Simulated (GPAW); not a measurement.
Two runs on P2Ru (Pnnm).

Symmetry: Pnnm, No. 58, orthorhombic system. Conventional cell: a = 5.117 Å, b = 5.891 Å, c = 2.871 Å, α = 90.00°, β = 90.00°, γ = 90.00°. Nearest to P lie 1 P at 2.23 Å and 3 Ru at 2.35 to 2.37 Å. Nearest to Ru lie 6 P at 2.35 to 2.37 Å. Farther neighbours are not listed.

```xyz
6
Lattice="5.1169 0.0000 0.0000 0.0000 5.8915 0.0000 0.0000 0.0000 2.8709" Properties=species:S:1:pos:R:3 pbc="T T T"
P     0.8274    2.1958    0.0000
P     4.2895    3.6957    0.0000
P     3.3859    0.7500    1.4354
P     1.7310    5.1415    1.4354
Ru    0.0000    0.0000    0.0000
Ru    2.5585    2.9457    1.4354
```

The cell and positions come from the Crystallography Open Database and are kept as given unless a step says otherwise.

The first (GPAW, G0W0 on LDA, PAW, 4×4×6 mesh, 102 bands, screening to 65 eV, Godby-Needs plasmon pole) moved the gap on the mesh from 0.53 eV to 0.75 eV.

**Question.** What gap does the second give (GPAW, G0W0 with rALDA vertex on LDA, PAW, 4×4×6 mesh, 47 bands, screening to 39 eV, Godby-Needs plasmon pole)?

1.03 eV, that is +0.29 eV from the first. 

These stock PAW sets were not made for GW.

The 4×4×6 mesh is coarse for this cell, which bears on the long-range parts of exchange and screening.

Measured cost of this study's runs, whether or not they are used above (GPAW, LDA, P2Ru, 6 atoms, k-mesh 4×4×6, cutoff 450 eV), all on 4 MPI ranks of Arm Neoverse V1, shared host:

| run | bands | screening cutoff | frequencies | wall time |
| --- | --- | --- | --- | --- |
| states at fixed density | 112 | – | – | 63 s |
| GW | 102 | 65 eV | plasmon pole | 10 min |
| GW | 47 | 39 eV | plasmon pole | 2.9 min |

Each time is that of one step. Some steps read the files of earlier runs, which need not all be listed here.

[Paths, hosts, dates, memory and timing lines, banners, echoed tables and standing remarks are left out of the program output.]

[Logs are printed without paths, hosts, clocks, repeated set-up lines and the standing remarks that a program may print on its own settings, such as how far it seeks lower states.]

[Runs of the session that timed out or met a known fault of the program may be left out.]

[Hosts, paths, dates, database ids (printed as entryN), source tags and the programs' standing remarks are cut or masked in the printed files.]
